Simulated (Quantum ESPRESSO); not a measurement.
# ZnSe (Stilleite): pressure against volume, fitted and tested on a withheld row

System: ZnSe (Stilleite), 1 Zn and 1 Se in the cell, space group F-43m. From the study “ZnSe (Stilleite): a worked LO-TO splitting”.

Method: DFT PBE, scalar-relativistic, plane waves, PseudoDojo norm-conserving pseudopotentials (Quantum ESPRESSO 7.5). Settings shared by all rows: cutoff 95 Ry, 8×8×8 k-mesh, fixed occupations, SCF threshold 1.00e-12 Ry.

Each row is one run; the cell is scaled evenly and the fractional positions agree within 0.0002.

The table, with one value held back (times on 4 MPI ranks of Arm Neoverse V2, shared host):

```csv
volume (Å³/atom),pressure (GPa),time
22.094,4.149,13 s
22.799,1.895,13 s
23.504,?,14 s
24.209,-1.587,15 s
24.915,-2.914,20 s
```

**Question.** What pressure should the row at volume = 23.504 Å³/atom hold? Fit a suitable law to the other rows.

**Law.** The bulk modulus is B = −dP/d ln V, and it changes with volume, so the pressure is fitted as a parabola in u = ln(V/23.504). In symbols, P = c0 + c1 u + c2 u², with pressure in GPa.

**Fit.** Least squares on 4 rows gives c0 = -7.4668e-4, c1 = -58.1956 and c2 = 142.477.

```csv
volume (Å³/atom),u,computed,fit,computed − fit
22.094,-0.061865,4.149,4.1448,0.0042
22.799,-0.030454,1.895,1.9037,-0.0087
24.209,0.029554,-1.587,-1.5962,0.0092
24.915,0.058299,-2.914,-2.9093,-0.0047
```

At V = 23.504, where u = 0, the slope gives B = −dP/d ln V = 58.2 GPa. The fit crosses zero pressure at u = -1.3e-5, V = 23.5 Å³/atom.

**Prediction.** At volume = 23.504 Å³/atom, u = 0, so the law predicts -0.0007 GPa. The computed value is 0.001 GPa, 0.0017 above the prediction. The row lies between fitted rows, so this is an interpolation.

[Host names and launcher messages were left out of these logs when they were recorded.]

[Logs are printed without paths, hosts, clocks, repeated set-up lines and the standing remarks that a program may print on its own settings, such as how far it seeks lower states.]

[Hosts, paths, dates, database ids (printed as entryN), source tags and the programs' standing remarks are cut or masked in the printed files.]
